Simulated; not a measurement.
# The complex V_Al-Bi_N in AlN (F-43m) at charge −3

Aim: the structure, spin and electronic states of V_Al-Bi_N in AlN (F-43m) with charge −3. The model is a cell of 54 host atoms with 1 site emptied and Bi put on another atom's site.

Method: plane-wave PAW DFT, r2SCAN; relaxation and single points of a defect supercell at fixed charge in a uniform background.

## Step 1: The starting structure

The cell holds 53 atoms: 26 Al, 26 N and 1 Bi. Cell: a = 9.269 Å, b = 9.269 Å, c = 9.269 Å, α = 60.0°, β = 60.0°, γ = 60.0°. It derives from AlN (space group F-43m). Nearest the centre at fractional (0.375, 0.542, 0.708): Bi30 at 0.95 Å, Al29 at 2.38 Å, N34 at 2.38 Å, Al46 at 2.38 Å, Al25 at 2.38 Å, N18 at 2.38 Å, N35 at 2.38 Å, N28 at 3.23 Å. The cell carries charge −3.

Structure file:

```xyz
53
Lattice="0.0000 6.5542 6.5542 6.5542 0.0000 6.5542 6.5542 6.5542 0.0000" Properties=species:S:1:pos:R:3 pbc="T T T"
Al    0.0000    0.0000    0.0000
N     1.0924    1.0924    1.0924
Al    2.1847    2.1847    0.0000
N     3.2771    3.2771    1.0924
Al    4.3695    4.3695    0.0000
N     5.4618    5.4618    1.0924
Al    2.1847    0.0000    2.1847
N     3.2771    1.0924    3.2771
Al    4.3695    2.1847    2.1847
N     5.4618    3.2771    3.2771
Al    6.5542    4.3695    2.1847
N     7.6466    5.4618    3.2771
Al    4.3695    0.0000    4.3695
N     5.4618    1.0924    5.4618
Al    6.5542    2.1847    4.3695
N     7.6466    3.2771    5.4618
Al    8.7389    4.3695    4.3695
N     9.8313    5.4618    5.4618
Al    0.0000    2.1847    2.1847
N     1.0924    3.2771    3.2771
Al    2.1847    4.3695    2.1847
N     3.2771    5.4618    3.2771
Al    4.3695    6.5542    2.1847
N     5.4618    7.6466    3.2771
Al    2.1847    2.1847    4.3695
N     3.2771    3.2771    5.4618
Al    4.3695    4.3695    4.3695
N     5.4618    5.4618    5.4618
Al    6.5542    6.5542    4.3695
Bi    7.6466    7.6466    5.4618
Al    4.3695    2.1847    6.5542
N     5.4618    3.2771    7.6466
Al    6.5542    4.3695    6.5542
N     7.6466    5.4618    7.6466
N     9.8313    7.6466    7.6466
Al    0.0000    4.3695    4.3695
N     1.0924    5.4618    5.4618
Al    2.1847    6.5542    4.3695
N     3.2771    7.6466    5.4618
Al    4.3695    8.7389    4.3695
N     5.4618    9.8313    5.4618
Al    2.1847    4.3695    6.5542
N     3.2771    5.4618    7.6466
Al    4.3695    6.5542    6.5542
N     5.4618    7.6466    7.6466
Al    6.5542    8.7389    6.5542
N     7.6466    9.8313    7.6466
Al    4.3695    4.3695    8.7389
N     5.4618    5.4618    9.8313
Al    6.5542    6.5542    8.7389
N     7.6466    7.6466    9.8313
Al    8.7389    8.7389    8.7389
N     9.8313    9.8313    9.8313
```

Screening for the image-charge correction: ε∞ = 4.64, ε0 = 8.51, computed on the host (DFPT, PBEsol, on the r2SCAN cell), and a cell off the functional's own equilibrium shifts the ionic part.

The cell's shortest repeat is 9.3 Å.

## Step 2: Geometry, r2SCAN

Each atom starts 0.05 Å or so off its site in a random direction: a symmetric start keeps its symmetry, and would miss off-centre moves and Jahn–Teller distortions. Forces are taken at one point at (¼, ¼, ¼). The cell holds 3 electrons more than the neutral one, with a uniform background that keeps it neutral on the whole.

qm3.relax/input.yaml

```yaml
crystal:
  lattice:
    - [0.0, 2.18472995, 2.18472995]
    - [2.18472995, 0.0, 2.18472995]
    - [2.18472995, 2.18472995, 0.0]
  atoms:
    - { symbol: Al, position: [0.0, 0.0, 0.0] }
    - { symbol: "N", position: [0.25, 0.25, 0.25] }
  supercell: [3, 3, 3]
  defects: [{ vacancy: 34 }, { substitution: { at: 29, symbol: Bi } }]
total_charge: -3
basis:
  ecutwfc: 500
  xc_grid: 2
hamiltonian:
  xc: r2scan
  pseudopotentials: { kind: paw, paw: { folder: soft_1 } }
kpoints:
  mp_grid: { grid: [1, 1, 1], shift: [0.25, 0.25, 0.25] }
scf:
  occupations: { method: fixed }
  max_iter: 80
output:
  forces: true
  charged_corrections:
    epsilon: 4.64
    static_epsilon: 8.51
    defect_position: [0.375, 0.541667, 0.708333]
relax:
  f_tol: 0.02
  max_steps: 80
  random_displacement: { amplitude: 0.05, seed: 6369 }
checkpoint:
  write: "../qm3.relax.run"
  compress: false
  write_wavefunctions: true
  write_every: 100000
```

The run is started by

```sh
$ dft run input.yaml --threads 4 --pin off --max-ram 7536MiB --backend cpu --events-out ev --progress --plain --runs-dir out
```

Numbers of over 12 decimals in the logs are rounded to 6 here.

The log of the run:

```text
[... repeated set-up lines and file paths are left out, and long positions are rounded to six places ...]
Engine: dft, aarch64-unknown-linux-gnu
Pseudopotentials: kind: paw
Pseudopotential: Al, paw, valence charge 3, recommended cutoff 500 eV (meta_gga), soft_1/Al.paw
Pseudopotential: N, paw, valence charge 5, recommended cutoff 500 eV (meta_gga), soft_1/N.paw
Pseudopotential: Bi, paw, valence charge 15, recommended cutoff 500 eV (meta_gga), soft_1/Bi.paw
Functional definition: r2SCAN
  parameter k0 = 0.174
  parameter k1 = 0.065
  parameter a1 = 4.9479
  exchange = r2scan_x(k0 = k0, k1 = k1, a1 = a1)
  correlation = r2scan_c
Crystal: 53 atoms, lattice volume = 563.102 Å³
Basis set: ecut = 500 eV, 14331 PW (Γ), exchange–correlation on 144×144×144 points (8 copies of the dense FFT grid, shifted against one another)
Bands: 166, of which v1, the nominal top of the filled ones, is band 113 counted from 1 (112 counted from 0)
Symmetry: 1 space group operations
k-points: 1
Non-local potential: Al, projectors of the file, l = 0: 2, l = 1: 2, l = 2: 1
Non-local potential: N, projectors of the file, l = 0: 2, l = 1: 2, l = 2: 1
Non-local potential: Bi, projectors of the file, l = 0: 2, l = 1: 2, l = 2: 2, l = 3: 1
PAW form: soft (Blöchl's): semilocal exchange-correlation on the pseudo side does not see the compensation charge
PAW frozen core: Al, regenerated for the run's functional (the file was generated under x = pbe(κ = 0.804, μ = 0.219515), c = pbe(β = 0.066725))
PAW frozen core: N, regenerated for the run's functional (the file was generated under x = pbe(κ = 0.804, μ = 0.219515), c = pbe(β = 0.066725))
PAW frozen core: Bi, regenerated for the run's functional (the file was generated under x = pbe(κ = 0.804, μ = 0.219515), c = pbe(β = 0.066725))
PAW one-centre angular grid: Al, 302 points (default); XC on 160 Gauss nodes
PAW one-centre angular grid: N, 302 points (default); XC on 160 Gauss nodes
PAW one-centre angular grid: Bi, 590 points (default); XC on 160 Gauss nodes
Initial density: superposition of atomic densities (chi_scale 0.1, normalization cell, long waves kept (reshape's long-wave potential 0.32 eV rms))
Initial wavefunctions: pseudopotential atomic-orbital guess
Functional: x = r2scan, c = r2scan; τ floored in thin density (d = 2e-4 eV/Å³)
SCF iter   1: F=—  HF=-36514.582941 eV  |F-HF|=—  |Δ(HF+E_count)|=         —  Δρ=1.17e-1  dr2=1.02e2  dr2_τ=1.29e1  ethr=3.10e-3  ⟨swp⟩=5.0  Hψ=545  notcnv=0  defer=50
preconditioner: auto → Resta (q_TF=auto, 2.343 Å⁻¹)  ε∞=3.4  [insulator: Δε(μ)=3.505 eV  Ē_g=14.955 eV  n_scr=112 (ndim 8)  ℏωp=23.0 eV  f_vac=0.000  ε∞_Penn≈3.4]
SCF iter   2: F=—  HF=-36493.066467 eV  |F-HF|=—  |Δ(HF+E_count)|=    2.15e1  Δρ=4.66e-2  dr2=1.01e1  dr2_τ=2.04e0  ethr=3.10e-3  ⟨swp⟩=3.0  Hψ=294  notcnv=0  defer=50
SCF iter   3: F=—  HF=-36494.614315 eV  |F-HF|=—  |Δ(HF+E_count)|=    1.55e0  Δρ=2.20e-2  dr2=2.17e0  dr2_τ=1.28e-1  ethr=3.10e-3  ⟨swp⟩=3.0  Hψ=290  notcnv=0  defer=50
SCF iter   4: F=—  HF=-36494.756009 eV  |F-HF|=—  |Δ(HF+E_count)|=   1.42e-1  Δρ=4.83e-3  dr2=1.41e-1  dr2_τ=2.16e-2  ethr=9.61e-4  ⟨swp⟩=3.0  Hψ=207  notcnv=0  defer=51
SCF iter   5: F=—  HF=-36494.738817 eV  |F-HF|=—  |Δ(HF+E_count)|=   1.72e-2  Δρ=1.62e-3  dr2=1.31e-2  dr2_τ=2.12e-3  ethr=6.25e-5  ⟨swp⟩=2.0  Hψ=261  notcnv=0  defer=51
SCF iter   6: F=—  HF=-36494.739405 eV  |F-HF|=—  |Δ(HF+E_count)|=   5.87e-4  Δρ=3.85e-4  dr2=8.23e-4  dr2_τ=5.01e-5  ethr=5.78e-6  ⟨swp⟩=2.0  Hψ=204  notcnv=0  defer=51
SCF iter   7: F=—  HF=-36494.739500 eV  |F-HF|=—  |Δ(HF+E_count)|=   9.55e-5  Δρ=1.23e-4  dr2=8.27e-5  dr2_τ=1.02e-5  ethr=3.64e-7  ⟨swp⟩=2.0  Hψ=232  notcnv=0  defer=51
SCF iter   8: F=-36494.739501 eV  HF=-36494.739504 eV  |F-HF|=3.07e-6  |Δ(HF+E_count)|=   3.89e-6  Δρ=3.98e-5  dr2=7.99e-6  dr2_τ=1.35e-6  ethr=4.42e-9  ⟨swp⟩=5.0  Hψ=505  notcnv=0
SCF 1 converged in 8 iterations: F = -36494.739501 eV  dr2 = 7.99e-6
  greatest PAW one-centre occupation: 0.987 electrons in one spin orbital (limit 2), on the Bi atom at site 29 (counted from 0), in its partial waves of l = 2
relax step   1: F+E_penalty+E_count = -36494.73950107 eV  Δ(F+E_penalty+E_count) = +0.000e0 eV  max|allowed force component| = 1.228e1 eV/Å  Δτ_max = 0.0000 Å  (8 SCF iters, dr2 threshold 1.00e-5 eV, accepted)
[... the SCF cycles and remarks between the steps are left out from here to the last step ...]
relax step   2: F+E_penalty+E_count = -36504.73561722 eV  Δ(F+E_penalty+E_count) = -9.996e0 eV  max|allowed force component| = 5.594e0 eV/Å  Δτ_max = 0.1949 Å  (6 SCF iters, dr2 threshold 1.00e-4 eV, accepted)
relax step   3: F+E_penalty+E_count = -36508.05653508 eV  Δ(F+E_penalty+E_count) = -3.321e0 eV  max|allowed force component| = 3.114e0 eV/Å  Δτ_max = 0.1946 Å  (6 SCF iters, dr2 threshold 1.00e-4 eV, accepted)
relax step   4: F+E_penalty+E_count = -36509.51399442 eV  Δ(F+E_penalty+E_count) = -1.457e0 eV  max|allowed force component| = 1.422e0 eV/Å  Δτ_max = 0.1947 Å  (6 SCF iters, dr2 threshold 1.00e-4 eV, accepted)
relax step   5: F+E_penalty+E_count = -36510.11707119 eV  Δ(F+E_penalty+E_count) = -6.031e-1 eV  max|allowed force component| = 5.139e-1 eV/Å  Δτ_max = 0.1949 Å  (6 SCF iters, dr2 threshold 1.00e-4 eV, accepted)
relax step   6: F+E_penalty+E_count = -36510.41020772 eV  Δ(F+E_penalty+E_count) = -2.931e-1 eV  max|allowed force component| = 3.667e-1 eV/Å  Δτ_max = 0.2000 Å  (6 SCF iters, dr2 threshold 3.45e-5 eV, accepted)
relax step   7: F+E_penalty+E_count = -36510.54606001 eV  Δ(F+E_penalty+E_count) = -1.359e-1 eV  max|allowed force component| = 2.818e-1 eV/Å  Δτ_max = 0.1932 Å  (6 SCF iters, dr2 threshold 1.76e-5 eV, accepted)
relax step   8: F+E_penalty+E_count = -36510.57215930 eV  Δ(F+E_penalty+E_count) = -2.610e-2 eV  max|allowed force component| = 1.925e-1 eV/Å  Δτ_max = 0.0529 Å  (5 SCF iters, dr2 threshold 4.04e-5 eV, accepted)
relax step   9: F+E_penalty+E_count = -36510.58113602 eV  Δ(F+E_penalty+E_count) = -8.977e-3 eV  max|allowed force component| = 9.750e-2 eV/Å  Δτ_max = 0.0233 Å  (4 SCF iters, dr2 threshold 1.73e-5 eV, accepted)
relax step  10: F+E_penalty+E_count = -36510.58144789 eV  Δ(F+E_penalty+E_count) = -3.119e-4 eV  max|allowed force component| = 4.891e-2 eV/Å  Δτ_max = 0.0132 Å  (4 SCF iters, dr2 threshold 2.44e-6 eV, accepted)
relax step  11: F+E_penalty+E_count = -36510.58175176 eV  Δ(F+E_penalty+E_count) = -3.039e-4 eV  max|allowed force component| = 3.668e-3 eV/Å  Δτ_max = 0.0050 Å  (4 SCF iters, dr2 threshold 6.02e-7 eV, accepted)
iter 1 solved again at ethr=9.84e-11 eV; its pass at ethr=3.10e-3 eV (dr2=2.22e-7 eV) is discarded
SCF iter   1: F=—  HF=-36510.581752 eV  |F-HF|=—  |Δ(HF+E_count)|=         —  Δρ=6.88e-6  dr2=2.22e-7  dr2_τ=1.73e-8  ethr=9.84e-11  ⟨swp⟩=1.0  Hψ=391  notcnv=0  defer=46
SCF iter   2: F=-36510.581752 eV  HF=-36510.581752 eV  |F-HF|=1.52e-8  |Δ(HF+E_count)|=   3.36e-8  Δρ=3.79e-6  dr2=6.70e-8  dr2_τ=2.66e-9  ethr=4.42e-11  ⟨swp⟩=2.0  Hψ=516  notcnv=0
SCF 12 converged in 2 iterations: F = -36510.581752 eV  dr2 = 6.70e-8
relax step  12: F+E_penalty+E_count = -36510.58175181 eV  Δ(F+E_penalty+E_count) = -4.890e-8 eV  max|allowed force component| = 3.774e-3 eV/Å  Δτ_max = 0.0000 Å  (2 SCF iters, accepted)
NSCF: frozen V_eff on 1 k-points
the band table was solved once a step of the walk had ended and its energy, with any forces and stress, was formed, with the checks that follow a solve (924 applications of the Hamiltonian). They found nothing against the state; [...]
iter 1 solved again at ethr=2.96e-11 eV; its pass at ethr=3.10e-3 eV (dr2=6.69e-8 eV) is discarded
SCF iter   1: F=—  HF=-36510.581752 eV  |F-HF|=—  |Δ(HF+E_count)|=         —  Δρ=3.79e-6  dr2=6.70e-8  dr2_τ=2.66e-9  ethr=2.96e-11  ⟨swp⟩=1.0  Hψ=461  notcnv=0
SCF iter   2: F=-36510.581752 eV  HF=-36510.581752 eV  |F-HF|=8.77e-9  |Δ(HF+E_count)|=   1.54e-8  Δρ=2.30e-6  dr2=2.52e-8  dr2_τ=6.09e-10  ethr=2.96e-11  ⟨swp⟩=3.0  Hψ=396  notcnv=0
SCF 13 converged in 2 iterations: F = -36510.581752 eV  dr2 = 2.52e-8
NSCF: frozen V_eff on 1 k-points
the band table was solved once a step of the walk had ended and its energy, with any forces and stress, was formed, with the checks that follow a solve (642 applications of the Hamiltonian). They found nothing against the state; [...]
SCF converged after 2 iterations
Free energy (F): -36510.581752 eV
Harris-Foulkes:  -36510.581752 eV  (|F-HF|=8.77e-9)
Internal energy: -36510.581752 eV  (E = F + TS)
E sigma→0 (E₀):  -36510.581752 eV
Fermi energy:    10.390267 eV
--- Per-component energies (eV) ---
  E_band       = 298.116158
  E_kinetic    = 4437.909635
  E_local      = -6848.140372  (includes V_loc(G=0)·N_el)
  E_nonlocal   = 1554.241738
  E_hartree    = 2595.234565
  E_xc         = -2680.881551
  E_vxc        = -3257.144266  (∫ρ·V_xc dr)
  E_paw        = -26427.008360  (= ΣΔE_a)
  E_vpaw       = -954.267498  (= ΣTr[D̂ρ^β])
  E_aug_tail   = 0.000074  (compensation charges beyond the density's cutoff)
  E_vtau       = 175.047748  (kinetic-family band-sum trace: ∫τ·v_τ [+ j·A + Jᵃ·Aᵃ] dr)
  E_ewald      = -9140.481346
  E_core_change = -1.456134  (= ΣΔE_core)
  E_smearing   = -0.000000  (= −TS)
  E_closure    = 0.000000  (closes the sum)
  E_deformation_potential = -52.424111  (in the stress; not in F)
  Σ components = -36510.581752   (vs F -36510.581752, Δ=0.00e0)
--- Forces (eV/Å), atoms counted from 1 ---
  atom   1  Al     0.00045042    -0.00016598     0.00079931
  atom   2  N     -0.00063153     0.00049342    -0.00072556
  [... 10 atoms left out ...]
  atom  13  Al     0.00072223    -0.00015838    -0.00034495
  [... 4 atoms left out ...]
  atom  18  N     -0.00410746     0.00101972    -0.00005521
  [... 6 atoms left out ...]
  atom  25  Al    -0.00113849    -0.00214909     0.00128471
  [... 3 atoms left out ...]
  atom  29  Al    -0.00154866    -0.00040778    -0.00022772
  atom  30  Bi    -0.00081538     0.00251895    -0.00285789
  atom  31  Al    -0.00219697    -0.00071100    -0.00209761
  [... 2 atoms left out ...]
  atom  34  N      0.00030370    -0.00004521    -0.00114291
  atom  35  N      0.00172535    -0.00119103    -0.00080857
  [... 10 atoms left out ...]
  atom  46  Al     0.00218382    -0.00227686    -0.00243538
  [... 5 atoms left out ...]
  atom  52  Al    -0.00312647    -0.00124830    -0.00112818
  [... 1 atom left out ...]
  max |Σ_I F_I| component: 1.66e-2 eV/Å
--- Charged-cell corrections in eV (Makov–Payne, q = -3.000 e, ε = 8.510) ---
  F (periodic)     = -36510.581752  (uncorrected; the corrections below are reported, never added to it)
  E_corr1          = +2.663250  (monopole, q²α_M/2εL)
  F Makov-Payne    = -36507.918501  (F + E_corr1; no measured alignment; for a localised charge, not one spread in a band: unchecked)
  no potential alignment in this run, which stands beside a crystal: run the host's input off dft write-host-input, and read the two finished runs by dft place-levels (neither reads a slab, a wire or a sheet, whose cell leaves a vacuum)
--- Band table (eV) ---
  k-point 0: bands = ["-12.3891", "-12.3694", "-12.3394", "-12.2685", [... 158 left out ...] "18.5292", "18.5717", "18.7877", "18.8852"]
--- Relaxed structure (12 steps of the walk, 12 accepted, 0 SCFs on fresh bases) ---
  F+E_penalty+E_count = -36510.58175181 eV   max|allowed force component| = 3.774e-3 eV/Å
  atoms:
    - { symbol: Al, position: [0.002999, -0.007451, 0.000623] }
    - { symbol: N, position: [0.084934, 0.077101, 0.085553] }
    [... 10 atoms left out ...]
    - { symbol: Al, position: [0.000914, 0.662711, -0.001536] }
    [... 4 atoms left out ...]
    - { symbol: N, position: [0.032437, 0.767517, 0.766968] }
    [... 6 atoms left out ...]
    - { symbol: Al, position: [0.329126, 0.333689, 0.007910] }
    [... 3 atoms left out ...]
    - { symbol: Al, position: [0.330188, 0.333415, 0.663355] }
    - { symbol: Bi, position: [0.368696, 0.565771, 0.701829] }
    - { symbol: Al, position: [0.336642, 0.663353, -0.002809] }
    [... 2 atoms left out ...]
    - { symbol: N, position: [0.433818, 0.767485, 0.365608] }
    - { symbol: N, position: [0.431236, 0.769509, 0.764342] }
    [... 10 atoms left out ...]
    - { symbol: Al, position: [0.674777, 0.333700, 0.662259] }
    [... 5 atoms left out ...]
    - { symbol: Al, position: [0.664073, 0.663358, 0.669773] }
    [... 1 atom left out ...]
```

Wall time 89 s (4 threads of Arm Neoverse V1, shared host); peak memory 1.2 GiB; 5.7 min of CPU time.

Step by step:

```csv
step,energy less that of the first step (eV),largest force component (eV/Å)
1,0.0000,12.2781
2,-9.9961,5.5944
3,-13.3170,3.1137
4,-14.7745,1.4217
5,-15.3776,0.5139
6,-15.6707,0.3667
7,-15.8066,0.2818
8,-15.8327,0.1925
9,-15.8416,0.0975
10,-15.8419,0.0489
11,-15.8423,0.0037
12,-15.8423,0.0038
```

The atoms that moved most (Å, from the sites as typed, ahead of the random displacement):

```csv
atom,dx,dy,dz,length
Bi30,0.663,-0.630,0.663,1.130
N18,0.227,-0.223,-0.219,0.386
N34,-0.219,-0.222,0.227,0.386
N35,0.223,0.189,0.223,0.368
N8,0.009,0.030,-0.087,0.092
N45,-0.087,0.030,0.009,0.092
N26,0.016,0.088,-0.016,0.091
N47,-0.015,0.088,0.016,0.090
```

The largest force component ends at 0.0038 eV/Å, within the tolerance of 0.02 eV/Å. The energy fell by 15.84 eV, counted from the randomly displaced start.

The atoms nearest to the centre after the run:

```csv
atom,distance (Å)
Bi30,0.184
Al29,2.419
Al25,2.428
Al46,2.429
N35,2.733
N18,2.743
N34,2.744
Al31,3.199
Al52,3.200
Al13,3.212
Al50,3.214
Al17,3.215
Al33,3.216
```

(Part 1 of 2 ends here.)

[Logs are printed without paths, hosts, clocks, repeated set-up lines and the standing remarks that a program may print on its own settings, such as how far it seeks lower states.]

[Hosts, paths, dates, database ids (printed as entryN), source tags and the programs' standing remarks are cut or masked in the printed files.]

[A defect's name tells the site on which it was built; relaxed atoms can leave that site.]

[For some hosts the program warned that the k-mesh of the response run may be too coarse for force constants and the static dielectric constant; such warnings are not shown here.]
